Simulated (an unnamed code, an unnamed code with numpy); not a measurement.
# SiC (Moissanite 3C): gap against imposed strain, fitted and tested on a withheld row

System: SiC (Moissanite 3C), 1 Si and 1 C in the cell. From the study “SiC (Moissanite 3C) under biaxial strain, [001] free”.

Method: DFT r2SCAN, scalar-relativistic, plane waves, PAW; PAW set soft_1 (unnamed code). Settings shared by all rows: cutoff 500 eV, 8×8×8 k-mesh. Under compression the gap changes by -101 meV for each per cent of compression (line through 5 points, worst residual 0 meV). Under tension the gap changes by -164 meV for each per cent of tension (line through 5 points, worst residual 2 meV). The strain splits the valence top: the next level lies 120 meV below it at -1 % and 113 meV below it at +1 %. Without spin–orbit coupling, spacings that are not well above its splitting, and the hole masses, are not those of the real crystal. Semilocal functionals usually give gaps that are too small, and light masses that are too light along with them.

In-plane strain imposed, axis [001] free.

Computed values, one withheld:

| imposed strain | gap (eV) |
| --- | --- |
| -0.02 | 1.5086 |
| -0.015 | ? |
| -0.01 | 1.6102 |
| -0.005 | 1.6605 |
| 0 | 1.7105 |
| 0.005 | 1.6252 |
| 0.01 | 1.5421 |
| 0.015 | 1.4612 |
| 0.02 | 1.3816 |

What gap should the row at imposed strain = -0.015 hold? Fit a suitable law to the other rows.

**Law.** Strain of this kind splits degenerate edges, and another branch bounds the gap on each side of zero, so two straight lines meet in a kink at x = 0, where x is the imposed strain. In symbols, E_g = c0 + c1 min(x, 0) + c2 max(x, 0), with gap in eV.

**Fit.** Least squares on 8 rows gives c0 = 1.70929, c1 = 9.99714 and c2 = -16.4897.

| imposed strain | computed | fit | computed − fit |
| --- | --- | --- | --- |
| -0.02 | 1.5086 | 1.50935 | -0.00075 |
| -0.01 | 1.6102 | 1.60932 | 0.00088 |
| -0.005 | 1.6605 | 1.65930 | 0.00120 |
| 0 | 1.7105 | 1.70929 | 0.00121 |
| 0.005 | 1.6252 | 1.62684 | -0.00164 |
| 0.01 | 1.5421 | 1.54439 | -0.00229 |
| 0.015 | 1.4612 | 1.46194 | -0.00074 |
| 0.02 | 1.3816 | 1.37950 | 0.00210 |

The gap moves by -100 meV for each per cent of compression and by -165 meV for each per cent of tension.

**Prediction.** At imposed strain = -0.015 the law predicts 1.55933 eV. The computed value is 1.5597 eV, 0.00037 above the prediction (under 0.1 % of it). The row lies between fitted rows, so this is an interpolation. The miss is smaller than the rms residual of the fit, 0.00146.

Wall times in the study that this comes from, which may hold more runs than are used here (unnamed code, r2SCAN, SiC, 2 atoms, k-mesh 8×8×8, cutoff 500 eV), all on 4 threads of Intel Xeon Platinum 8559C (Emerald Rapids), shared host:

| run | dense mesh | runs | wall time |
| --- | --- | --- | --- |
| SCF | – | 21 | 0.58 to 1.6 s each |
| cell relaxation | – | 2 | 0.81 to 1.6 s each |
| SCF, dense-mesh levels and bands, from a saved state | 16×16×16 | 1 | 0.99 s |
| SCF and states at listed k-points, from a saved state | – | 17 | 0.65 to 1.9 s each |
| SCF, dense-mesh levels and bands, from a saved state | 12×12×12 | 8 | 1.2 to 1.3 s each |

Each time is that of one step. Some steps read the files of earlier runs, which need not all be listed here.

[Hosts, paths, dates, database ids (printed as entryN), source tags and the programs' standing remarks are cut or masked in the printed files.]
